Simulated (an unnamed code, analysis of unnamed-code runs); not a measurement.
**N_S in ZnS (F-43m), charge 0**

One charge state (0) of a substitutional impurity in ZnS (F-43m), run in a cell of 64 host atoms with 1 S taken out and 1 N put in.

Main program and level: unnamed code; plane-wave PAW DFT, LDA; relaxation and single points of a defect supercell.

### 1. Starting point

The cell holds 64 atoms: 32 Zn, 31 S and 1 N. Its edges and angles: a = 10.593 Å, b = 10.593 Å, c = 10.593 Å, α = 90.0°, β = 90.0°, γ = 90.0°. It derives from ZnS (space group F-43m). Nearest the centre at fractional (0.375, 0.375, 0.375): N8 at 0.00 Å, Zn19 at 2.29 Å, Zn12 at 2.29 Å, Zn34 at 2.29 Å, Zn57 at 2.29 Å, S7 at 3.75 Å, S6 at 3.75 Å, S5 at 3.75 Å.

Screening for the image-charge correction: ε∞ = 6.09, ε0 = 8.64, computed on the host (DFPT, PBEsol, on the LDA cell), and a cell off the functional's own equilibrium shifts the ionic part.

The cell's shortest repeat is 10.6 Å.

Spin is on, and the cell's moment is fixed at 1 μB.

### 2. Relaxation, LDA

Random displacements of about 0.05 Å break the site symmetry at the start, so that the relaxation can reach a distorted minimum if there is one. Forces are taken at the zone centre alone. The electron count is odd, so at least one spin is unpaired; this run locks the moment at 1 μB.

The input, q0_M1.relax_smeared/input.yaml:

```yaml
crystal:
  lattice:
    - [10.59340772, 0.0, 0.0]
    - [0.0, 0.0, -10.59340772]
    - [0.0, 10.59340772, 0.0]
  atoms:
    - { symbol: Zn, position: [0.0, 0.0, 0.0] }
    - { symbol: Zn, position: [0.0, 0.25, 0.25] }
    - { symbol: Zn, position: [0.25, 0.0, 0.25] }
    - { symbol: Zn, position: [0.25, 0.25, 0.0] }
    - { symbol: S, position: [0.125, 0.125, 0.375] }
    - { symbol: S, position: [0.125, 0.375, 0.125] }
    - { symbol: S, position: [0.375, 0.125, 0.125] }
    - { symbol: "N", position: [0.375, 0.375, 0.375] }
    - { symbol: Zn, position: [0.0, 0.0, 0.5] }
    - { symbol: Zn, position: [0.0, 0.25, 0.75] }
    - { symbol: Zn, position: [0.25, 0.0, 0.75] }
    - { symbol: Zn, position: [0.25, 0.25, 0.5] }
    - { symbol: S, position: [0.125, 0.125, 0.875] }
    - { symbol: S, position: [0.125, 0.375, 0.625] }
    - { symbol: S, position: [0.375, 0.125, 0.625] }
    - { symbol: S, position: [0.375, 0.375, 0.875] }
    - { symbol: Zn, position: [0.0, 0.5, 0.0] }
    - { symbol: Zn, position: [0.0, 0.75, 0.25] }
    - { symbol: Zn, position: [0.25, 0.5, 0.25] }
    - { symbol: Zn, position: [0.25, 0.75, 0.0] }
    - { symbol: S, position: [0.125, 0.625, 0.375] }
    - { symbol: S, position: [0.125, 0.875, 0.125] }
    - { symbol: S, position: [0.375, 0.625, 0.125] }
    - { symbol: S, position: [0.375, 0.875, 0.375] }
    - { symbol: Zn, position: [0.0, 0.5, 0.5] }
    - { symbol: Zn, position: [0.0, 0.75, 0.75] }
    - { symbol: Zn, position: [0.25, 0.5, 0.75] }
    - { symbol: Zn, position: [0.25, 0.75, 0.5] }
    - { symbol: S, position: [0.125, 0.625, 0.875] }
    - { symbol: S, position: [0.125, 0.875, 0.625] }
    - { symbol: S, position: [0.375, 0.625, 0.625] }
    - { symbol: S, position: [0.375, 0.875, 0.875] }
    - { symbol: Zn, position: [0.5, 0.0, 0.0] }
    - { symbol: Zn, position: [0.5, 0.25, 0.25] }
    - { symbol: Zn, position: [0.75, 0.0, 0.25] }
    - { symbol: Zn, position: [0.75, 0.25, 0.0] }
    - { symbol: S, position: [0.625, 0.125, 0.375] }
    - { symbol: S, position: [0.625, 0.375, 0.125] }
    - { symbol: S, position: [0.875, 0.125, 0.125] }
    - { symbol: S, position: [0.875, 0.375, 0.375] }
    - { symbol: Zn, position: [0.5, 0.0, 0.5] }
    - { symbol: Zn, position: [0.5, 0.25, 0.75] }
    - { symbol: Zn, position: [0.75, 0.0, 0.75] }
    - { symbol: Zn, position: [0.75, 0.25, 0.5] }
    - { symbol: S, position: [0.625, 0.125, 0.875] }
    - { symbol: S, position: [0.625, 0.375, 0.625] }
    - { symbol: S, position: [0.875, 0.125, 0.625] }
    - { symbol: S, position: [0.875, 0.375, 0.875] }
    - { symbol: Zn, position: [0.5, 0.5, 0.0] }
    - { symbol: Zn, position: [0.5, 0.75, 0.25] }
    - { symbol: Zn, position: [0.75, 0.5, 0.25] }
    - { symbol: Zn, position: [0.75, 0.75, 0.0] }
    - { symbol: S, position: [0.625, 0.625, 0.375] }
    - { symbol: S, position: [0.625, 0.875, 0.125] }
    - { symbol: S, position: [0.875, 0.625, 0.125] }
    - { symbol: S, position: [0.875, 0.875, 0.375] }
    - { symbol: Zn, position: [0.5, 0.5, 0.5] }
    - { symbol: Zn, position: [0.5, 0.75, 0.75] }
    - { symbol: Zn, position: [0.75, 0.5, 0.75] }
    - { symbol: Zn, position: [0.75, 0.75, 0.5] }
    - { symbol: S, position: [0.625, 0.625, 0.875] }
    - { symbol: S, position: [0.625, 0.875, 0.625] }
    - { symbol: S, position: [0.875, 0.625, 0.625] }
    - { symbol: S, position: [0.875, 0.875, 0.875] }
  host:
    repeats: [2, 2, 2]
    atoms:
      - { symbol: Zn, position: [0.0, 0.0, 0.0] }
      - { symbol: Zn, position: [0.0, 0.5, 0.5] }
      # ... 6 more atoms of the perfect host
basis:
  ecutwfc: 420
  xc_grid: 2
hamiltonian:
  xc: lda
kpoints:
  mp_grid: { grid: [1, 1, 1] }
magnetization:
  spin_polarized: true
  initial_magnetization: 1
  spin_locking: { lock_magnetization: hard }
scf:
  occupations: { method: fermi_dirac, width: 0.01 }
  max_iter: 60
output:
  forces: true
  charged_corrections:
    epsilon: 6.09
    static_epsilon: 8.64
    defect_position: [0.375, 0.375, 0.375]
relax:
  f_tol: 0.01
  max_steps: 80
  random_displacement: { amplitude: 0.05, seed: 9324 }
checkpoint:
  write: "../q0_M1.relax_smeared.run"
  compress: false
  write_wavefunctions: true
  write_every: 100000
```

Command:

```bash
> dft run input.yaml --threads 8 --pin off --max-ram 14131MiB --backend cpu --events-out ev --progress --plain --runs-dir out
```

Numbers of over 12 decimals in the logs are rounded to 6 here.

The log of the run:

```text
[... repeated set-up lines and file paths are left out, and long positions are rounded to six places ...]
Engine: dft, aarch64-unknown-linux-gnu
Pseudopotentials: kind: paw
Pseudopotential: Zn, paw, valence charge 12, recommended cutoff 420 eV (normal), Zn.paw
Pseudopotential: S, paw, valence charge 6, recommended cutoff 420 eV (normal), S.paw
Pseudopotential: N, paw, valence charge 5, recommended cutoff 420 eV (normal), N.paw
Functional definition: SPW92
  exchange = slater_x
  correlation = pw_c
Crystal: 64 atoms, lattice volume = 1188.795 Å³
Basis set: ecut = 420 eV, 23127 PW (Γ), exchange–correlation on 144×144×144 points (8 copies of the dense FFT grid, shifted against one another)
Bands: 352, of which v1, the nominal top of the filled ones, is band 288 counted from 1 (287 counted from 0)
Symmetry: 1 space group operations
k-points: 1
Non-local potential: Zn, projectors of the file, l = 0: 2, l = 1: 2, l = 2: 3, l = 3: 1
Non-local potential: S, projectors of the file, l = 0: 2, l = 1: 2, l = 2: 2
Non-local potential: N, projectors of the file, l = 0: 2, l = 1: 2, l = 2: 1
PAW form: soft (Blöchl's): semilocal exchange-correlation on the pseudo side does not see the compensation charge
PAW frozen core: Zn, regenerated for the run's functional, and the local potential with it (the file was generated under x = pbe(κ = 0.804, μ = 0.219515), c = pbe(β = 0.066725))
PAW frozen core: S, regenerated for the run's functional, and the local potential with it (the file was generated under x = pbe(κ = 0.804, μ = 0.219515), c = pbe(β = 0.066725))
PAW frozen core: N, regenerated for the run's functional, and the local potential with it (the file was generated under x = pbe(κ = 0.804, μ = 0.219515), c = pbe(β = 0.066725))
PAW one-centre angular grid: Zn, 590 points (default); XC on 64 Gauss nodes
PAW one-centre angular grid: S, 110 points (default); XC on 64 Gauss nodes
PAW one-centre angular grid: N, 110 points (default); XC on 64 Gauss nodes
Initial density: superposition of atomic densities (chi_scale 0.1, normalization cell, long waves kept (reshape's long-wave potential 0.11 eV rms))
Starting moments: Σ|m| = 1 μB on 64 of 64 sites
Initial wavefunctions: pseudopotential atomic-orbital guess
Functional: x = slater, c = lda
iter 1 solved again at ethr=1.88e-3 eV; its pass at ethr=3.10e-3 eV (dr2=1.08e1 eV) is discarded
SCF iter   1: F=—  HF=-131258.362173 eV  |F-HF|=—  |Δ(HF+E_count)|=         —  Δρ=2.00e-2 (↑1.79e-2 ↓2.00e-2)  dr2=1.08e1  dr2_m=1.98e-1  M=1.000 μB ∫|m|=1.022 μB  β_m=0.30  ethr=1.88e-3  ⟨swp⟩=18.0  Hψ=5642  notcnv=0  defer=4
preconditioner: auto → Resta (q_TF=auto, 2.417 Å⁻¹)  ε∞=6.3  [insulator: Δε(μ)=0.040 eV  Ē_g=11.204 eV  σ=0.010 eV  W_gap=0.76  n_scr=256 (ndim 8)  ℏωp=25.8 eV  f_vac=0.000  D(μ)=22.42/eV (n_scr^D=122)  ε∞_Penn≈6.3]
spin=Collinear: Resta preconditioning applied to the charge; magnetization (m = ρ↑ − ρ↓) channel mixes plain (no charge-response kernel on spin).
SCF iter   2: F=—  HF=-131256.406625 eV  |F-HF|=—  |Δ(HF+E_count)|=    1.96e0  Δρ=1.23e-2 (↑1.16e-2 ↓1.23e-2)  dr2=4.86e0  dr2_m=7.75e-2  M=1.000 μB ∫|m|=1.021 μB  β_m=0.53  ethr=1.88e-3  ⟨swp⟩=2.0  Hψ=818  notcnv=0  defer=37
SCF iter   3: F=—  HF=-131255.137710 eV  |F-HF|=—  |Δ(HF+E_count)|=    1.27e0  Δρ=6.28e-3 (↑4.61e-3 ↓6.28e-3)  dr2=1.10e0  dr2_m=3.48e-2  M=1.000 μB ∫|m|=1.051 μB  β_m=0.50  ethr=8.46e-4  ⟨swp⟩=2.0  Hψ=1122  notcnv=0  defer=112
SCF iter   4: F=—  HF=-131254.882804 eV  |F-HF|=—  |Δ(HF+E_count)|=   2.55e-1  Δρ=1.66e-3 (↑1.66e-3 ↓1.49e-3)  dr2=1.23e-1  dr2_m=1.47e-3  M=1.000 μB ∫|m|=1.063 μB  β_m=0.62  ethr=1.91e-4  ⟨swp⟩=2.0  Hψ=1340  notcnv=0  defer=112
SCF iter   5: F=—  HF=-131254.893227 eV  |F-HF|=—  |Δ(HF+E_count)|=   1.04e-2  Δρ=1.76e-3 (↑1.10e-3 ↓1.76e-3)  dr2=9.11e-2  dr2_m=3.63e-3  M=1.000 μB ∫|m|=1.073 μB  β_m=0.59  ethr=2.14e-5  ⟨swp⟩=2.0  Hψ=1122  notcnv=0  defer=112
SCF iter   6: F=—  HF=-131254.884950 eV  |F-HF|=—  |Δ(HF+E_count)|=   8.28e-3  Δρ=3.42e-4 (↑2.70e-4 ↓3.42e-4)  dr2=2.71e-3  dr2_m=2.71e-4  M=1.000 μB ∫|m|=1.079 μB  β_m=0.73  ethr=1.58e-5  ⟨swp⟩=2.0  Hψ=1122  notcnv=0  defer=112
SCF iter   7: F=—  HF=-131254.885746 eV  |F-HF|=—  |Δ(HF+E_count)|=   7.96e-4  Δρ=1.40e-4 (↑9.17e-5 ↓1.40e-4)  dr2=4.27e-4  dr2_m=4.90e-5  M=1.000 μB ∫|m|=1.081 μB  β_m=0.87  ethr=4.71e-7  ⟨swp⟩=2.0  Hψ=1215  notcnv=0  defer=112
SCF iter   8: F=—  HF=-131254.886707 eV  |F-HF|=—  |Δ(HF+E_count)|=   9.61e-4  Δρ=8.92e-5 (↑6.69e-5 ↓8.92e-5)  dr2=1.52e-4  dr2_m=9.55e-6  M=1.000 μB ∫|m|=1.082 μB  β_m=0.68  ethr=7.42e-8  ⟨swp⟩=2.0  Hψ=1171  notcnv=0  defer=112
SCF iter   9: F=—  HF=-131254.886629 eV  |F-HF|=—  |Δ(HF+E_count)|=   7.83e-5  Δρ=2.66e-5 (↑1.85e-5 ↓2.66e-5)  dr2=1.38e-5  dr2_m=1.62e-6  M=1.000 μB ∫|m|=1.082 μB  β_m=0.69  ethr=2.65e-8  ⟨swp⟩=2.0  Hψ=1215  notcnv=0  defer=112
SCF iter  10: F=—  HF=-131254.886628 eV  |F-HF|=—  |Δ(HF+E_count)|=   5.77e-7  Δρ=1.49e-5 (↑7.01e-6 ↓1.49e-5)  dr2=2.96e-6  dr2_m=5.60e-7  M=1.000 μB ∫|m|=1.082 μB  β_m=0.84  ethr=2.39e-9  ⟨swp⟩=2.0  Hψ=1106  notcnv=0  defer=112
SCF iter  11: F=—  HF=-131254.886629 eV  |F-HF|=—  |Δ(HF+E_count)|=   7.87e-7  Δρ=9.80e-6 (↑1.87e-6 ↓9.80e-6)  dr2=6.42e-7  dr2_m=2.79e-7  M=1.000 μB ∫|m|=1.082 μB  β_m=0.92  ethr=4.35e-10  ⟨swp⟩=3.5  Hψ=1834  notcnv=0
SCF iter  12: F=—  HF=-131254.886629 eV  |F-HF|=—  |Δ(HF+E_count)|=   3.58e-7  Δρ=6.97e-6 (↑3.47e-6 ↓6.97e-6)  dr2=5.37e-7  dr2_m=1.20e-7  M=1.000 μB ∫|m|=1.082 μB  β_m=0.89  ethr=1.12e-10  ⟨swp⟩=3.5  Hψ=1802  notcnv=0
SCF iter  13: F=—  HF=-131254.886629 eV  |F-HF|=—  |Δ(HF+E_count)|=   1.51e-8  Δρ=6.19e-6 (↑2.94e-6 ↓6.19e-6)  dr2=4.89e-7  dr2_m=8.89e-8  M=1.000 μB ∫|m|=1.082 μB  β_m=0.80  ethr=9.34e-11  ⟨swp⟩=4.0  Hψ=1921  notcnv=0
SCF iter  14: F=—  HF=-131254.886629 eV  |F-HF|=—  |Δ(HF+E_count)|=   1.07e-7  Δρ=3.37e-6 (↑1.90e-6 ↓3.37e-6)  dr2=2.58e-7  dr2_m=1.92e-8  M=1.000 μB ∫|m|=1.082 μB  β_m=0.73  ethr=8.50e-11  ⟨swp⟩=3.0  Hψ=1789  notcnv=0
SCF iter  15: F=-131254.886629 eV  HF=-131254.886629 eV  |F-HF|=2.79e-8  |Δ(HF+E_count)|=   2.63e-8  Δρ=1.49e-6 (↑5.65e-7 ↓1.49e-6)  dr2=4.51e-8  dr2_m=4.27e-9  M=1.000 μB ∫|m|=1.082 μB  ethr=4.48e-11  ⟨swp⟩=3.0  Hψ=1533  notcnv=0
SCF 1 converged in 15 iterations: F = -131254.886629 eV  dr2 = 4.51e-8
  greatest PAW one-centre occupation: 0.985 electrons in one spin orbital (limit 2), on the Zn atom at site 11 (counted from 0), in its partial waves of l = 2
relax step   1: F+E_penalty+E_count = -131254.88662920 eV  Δ(F+E_penalty+E_count) = +0.000e0 eV  max|allowed force component| = 1.468e0 eV/Å  Δτ_max = 0.0000 Å  (15 SCF iters, dr2 threshold 2.50e-6 eV, accepted)
[... the SCF cycles and remarks between the steps are left out from here to the last step ...]
relax step   2: F+E_penalty+E_count = -131256.57180033 eV  Δ(F+E_penalty+E_count) = -1.685e0 eV  max|allowed force component| = 1.126e0 eV/Å  Δτ_max = 0.1949 Å  (8 SCF iters, dr2 threshold 1.00e-4 eV, accepted)
relax step   3: F+E_penalty+E_count = -131257.42459927 eV  Δ(F+E_penalty+E_count) = -8.528e-1 eV  max|allowed force component| = 2.942e-1 eV/Å  Δτ_max = 0.1949 Å  (7 SCF iters, dr2 threshold 7.92e-5 eV, accepted)
relax step   4: F+E_penalty+E_count = -131257.46156694 eV  Δ(F+E_penalty+E_count) = -3.697e-2 eV  max|allowed force component| = 2.608e-2 eV/Å  Δτ_max = 0.0367 Å  (6 SCF iters, dr2 threshold 5.91e-6 eV, accepted)
SCF iter   1: F=—  HF=-131257.461745 eV  |F-HF|=—  |Δ(HF+E_count)|=         —  Δρ=1.43e-4 (↑1.33e-4 ↓1.43e-4)  dr2=3.64e-4  dr2_m=4.18e-6  M=1.000 μB ∫|m|=1.045 μB  β_m=0.30  ethr=7.89e-7  ⟨swp⟩=6.0  Hψ=2104  notcnv=0  defer=112
SCF iter   2: F=—  HF=-131257.461674 eV  |F-HF|=—  |Δ(HF+E_count)|=   7.08e-5  Δρ=1.01e-4 (↑9.38e-5 ↓1.01e-4)  dr2=1.77e-4  dr2_m=2.04e-6  M=1.000 μB ∫|m|=1.045 μB  β_m=0.63  ethr=6.33e-8  ⟨swp⟩=1.0  Hψ=810  notcnv=0  defer=112
SCF iter   3: F=—  HF=-131257.461636 eV  |F-HF|=—  |Δ(HF+E_count)|=   3.80e-5  Δρ=2.16e-5 (↑1.92e-5 ↓2.16e-5)  dr2=1.74e-5  dr2_m=5.81e-8  M=1.000 μB ∫|m|=1.045 μB  β_m=0.56  ethr=3.08e-8  ⟨swp⟩=2.0  Hψ=1166  notcnv=0  defer=112
SCF iter   4: F=—  HF=-131257.462404 eV  |F-HF|=—  |Δ(HF+E_count)|=   7.68e-4  Δρ=5.62e-6 (↑5.61e-6 ↓5.62e-6)  dr2=1.53e-6  dr2_m=2.38e-9  M=1.000 μB ∫|m|=1.045 μB  β_m=0.71  ethr=3.02e-9  ⟨swp⟩=2.0  Hψ=1168  notcnv=0  defer=112
SCF iter   5: F=—  HF=-131257.462404 eV  |F-HF|=—  |Δ(HF+E_count)|=   1.27e-7  Δρ=2.77e-6 (↑2.76e-6 ↓2.77e-6)  dr2=3.51e-7  dr2_m=2.69e-10  M=1.000 μB ∫|m|=1.045 μB  β_m=0.60  ethr=2.65e-10  ⟨swp⟩=2.0  Hψ=1166  notcnv=0  defer=112
SCF iter   6: F=-131257.462404 eV  HF=-131257.462404 eV  |F-HF|=1.20e-8  |Δ(HF+E_count)|=   1.08e-7  Δρ=8.00e-7 (↑7.65e-7 ↓8.00e-7)  dr2=3.21e-8  dr2_m=1.83e-10  M=1.000 μB ∫|m|=1.045 μB  ethr=1.74e-11  ⟨swp⟩=4.0  Hψ=2284  notcnv=0
SCF 5 converged in 6 iterations: F = -131257.462404 eV  dr2 = 3.21e-8
relax step   5: F+E_penalty+E_count = -131257.46240373 eV  Δ(F+E_penalty+E_count) = -8.368e-4 eV  max|allowed force component| = 1.143e-3 eV/Å  Δτ_max = 0.0070 Å  (6 SCF iters, accepted)
NSCF: frozen V_eff on 1 k-points
the band table was solved once a step of the walk had ended and its energy, with any forces and stress, was formed, with the checks that follow a solve (2647 applications of the Hamiltonian). They found nothing against the state; [...]
SCF converged after 6 iterations
Stability checked in part: among states of this total moment the steps that led to this state did not find it unstable. No probe was made; neither looks for a lower state of another moment (fixed_total_moment; see scf.lower_state_search)
Magnetization: 1.0000 μB (288.0000 up, 287.0000 down)
Absolute magnetization: 1.0490 μB (∫|ρ↑−ρ↓|, with the PAW one-centre terms)
Spin contamination: 0.0001 ħ² per cell (⟨S²⟩ above its minimum at these occupations)
Per-site moments (μB) at R_I (Å): [(0.00375941, 0.947978), (0.00418256, 0.945453), (0.00418303, 0.945458), [... 61 left out ...]
Free energy (F): -131257.462404 eV
Harris-Foulkes:  -131257.462404 eV  (|F-HF|=1.20e-8)
Internal energy: -131257.443308 eV  (E = F + TS)
E sigma→0 (E₀):  -131257.452856 eV
Entropy (-TS):   -0.019095 eV (-0.298 meV/atom)
Fermi energy:    6.275216 (↑ 7.246994, ↓ 6.275216) eV
--- Per-component energies (eV) ---
  E_band       = 243.916533
  E_kinetic    = 7702.097458
  E_local      = -64646.552392  (includes V_loc(G=0)·N_el)
  E_nonlocal   = 20688.667634
  E_hartree    = 26971.936967
  E_xc         = -7398.042629
  E_vxc        = -4531.946922  (∫ρ·V_xc dr)
  E_paw        = -73943.653178  (= ΣΔE_a)
  E_vpaw       = -12912.210420  (= ΣTr[D̂ρ^β])
  E_aug_tail   = -0.011660  (compensation charges beyond the density's cutoff)
  E_ewald      = -40686.543199
  E_core_change = 54.657690  (= ΣΔE_core)
  E_smearing   = -0.019095  (= −TS)
  E_closure    = -0.000000  (closes the sum)
  Σ components = -131257.462404   (vs F -131257.462404, Δ=0.00e0)
--- Forces (eV/Å), atoms counted from 1 ---
  atom   1  Zn     0.00053024     0.00040512     0.00022200
  atom   2  Zn    -0.00037195     0.00029855    -0.00051912
  [... 2 atoms left out ...]
  atom   5  S      0.00022691     0.00029874    -0.00021904
  [... 2 atoms left out ...]
  atom   8  N      0.00037539     0.00039530     0.00087000
  [... 3 atoms left out ...]
  atom  12  Zn    -0.00114265     0.00082623    -0.00016406
  [... 1 atom left out ...]
  atom  14  S     -0.00054182    -0.00000868    -0.00056099
  atom  15  S     -0.00033701    -0.00048773     0.00016349
  [... 3 atoms left out ...]
  atom  19  Zn    -0.00042423     0.00061030    -0.00028301
  [... 3 atoms left out ...]
  atom  23  S      0.00015760    -0.00021088     0.00041332
  [... 7 atoms left out ...]
  atom  31  S     -0.00016195     0.00040288     0.00018286
  [... 2 atoms left out ...]
  atom  34  Zn    -0.00027633     0.00058390     0.00052295
  [... 22 atoms left out ...]
  atom  57  Zn    -0.00090901    -0.00018754    -0.00057907
  [... 7 atoms left out ...]
  max |Σ_I F_I| component: 1.07e-5 eV/Å
--- Band table (eV) ---
  k-point 0 ↑: bands = ["-7.3333", "-6.9968", "-6.6614", "-6.6613", [... 344 left out ...] "12.7861", "12.7862", "12.9440", "12.9441"]
  k-point 0 ↓: bands = ["-7.3069", "-6.9393", "-6.6407", "-6.6406", [... 344 left out ...] "12.7963", "12.7964", "12.9528", "12.9529"]
--- Relaxed structure (5 steps of the walk, 5 accepted, 0 SCFs on fresh bases) ---
  F+E_penalty+E_count = -131257.46240373 eV   max|allowed force component| = 1.143e-3 eV/Å
  atoms:
    - { symbol: Zn, position: [-0.000490, 7.641365753336867e-5, 7.880831340943657e-5] }
    - { symbol: Zn, position: [0.001246, 0.249940, 0.249963] }
    [... 2 atoms left out ...]
    - { symbol: S, position: [0.128618, 0.129124, 0.376422] }
    [... 2 atoms left out ...]
    - { symbol: N, position: [0.374202, 0.374721, 0.374694] }
    [... 3 atoms left out ...]
    - { symbol: Zn, position: [0.268973, 0.269426, 0.479937] }
    [... 1 atom left out ...]
    - { symbol: S, position: [0.128634, 0.372970, 0.620265] }
    - { symbol: S, position: [0.372478, 0.129122, 0.620294] }
    [... 3 atoms left out ...]
    - { symbol: Zn, position: [0.268942, 0.479955, 0.269417] }
    [... 3 atoms left out ...]
    - { symbol: S, position: [0.372465, 0.620296, 0.129131] }
    [... 7 atoms left out ...]
    - { symbol: S, position: [0.375913, 0.620279, 0.620284] }
    [... 2 atoms left out ...]
    - { symbol: Zn, position: [0.479450, 0.269460, 0.269424] }
    [... 22 atoms left out ...]
    - { symbol: Zn, position: [0.479469, 0.479945, 0.479978] }
    [... 7 atoms left out ...]
```

Run time: 60 s. Hardware: 8 threads of Arm Neoverse V2, shared host; peak memory 2.4 GiB; 7.5 min of CPU time.

Step by step:

| step | energy less that of the first step (eV) | largest force component (eV/Å) |
| --- | --- | --- |
| 1 | 0.0000 | 1.4684 |
| 2 | -1.6852 | 1.1255 |
| 3 | -2.5380 | 0.2942 |
| 4 | -2.5749 | 0.0261 |
| 5 | -2.5758 | 0.0011 |

The atoms that moved most (Å, from the sites as typed, ahead of the random displacement, the mean shift of all atoms taken out):

| atom | dx | dy | dz | length |
| --- | --- | --- | --- | --- |
| Zn12 | 0.210 | -0.210 | -0.209 | 0.363 |
| Zn57 | -0.209 | -0.209 | 0.209 | 0.362 |
| Zn19 | 0.209 | 0.209 | 0.209 | 0.362 |
| Zn34 | -0.209 | 0.209 | -0.209 | 0.362 |
| S14 | 0.047 | -0.047 | 0.018 | 0.069 |
| S21 | 0.047 | -0.018 | 0.047 | 0.069 |
| S37 | -0.047 | -0.018 | -0.047 | 0.069 |
| S31 | 0.018 | -0.047 | 0.047 | 0.069 |

The largest force component ends at 0.0011 eV/Å, within the tolerance of 0.01 eV/Å. The energy fell by 2.58 eV, counted from the randomly displaced start.

Neighbours of N8 at the end:

| atom | distance (Å) |
| --- | --- |
| Zn12 | 1.931 |
| Zn19 | 1.931 |
| Zn57 | 1.931 |
| Zn34 | 1.931 |
| S38 | 3.679 |
| S21 | 3.679 |
| S37 | 3.679 |
| S53 | 3.679 |
| S23 | 3.679 |
| S14 | 3.679 |
| S7 | 3.679 |
| S31 | 3.679 |
| S6 | 3.679 |
| S46 | 3.679 |
| S5 | 3.679 |
| S15 | 3.679 |

[end of part 1 of 2]

[Logs are printed without paths, hosts, clocks, repeated set-up lines and the standing remarks that a program may print on its own settings, such as how far it seeks lower states.]

[Hosts, paths, dates, database ids (printed as entryN), source tags and the programs' standing remarks are cut or masked in the printed files.]

[A defect's name tells the site on which it was built; relaxed atoms can leave that site.]

[For some hosts the program warned that the k-mesh of the response run may be too coarse for force constants and the static dielectric constant; such warnings are not shown here.]
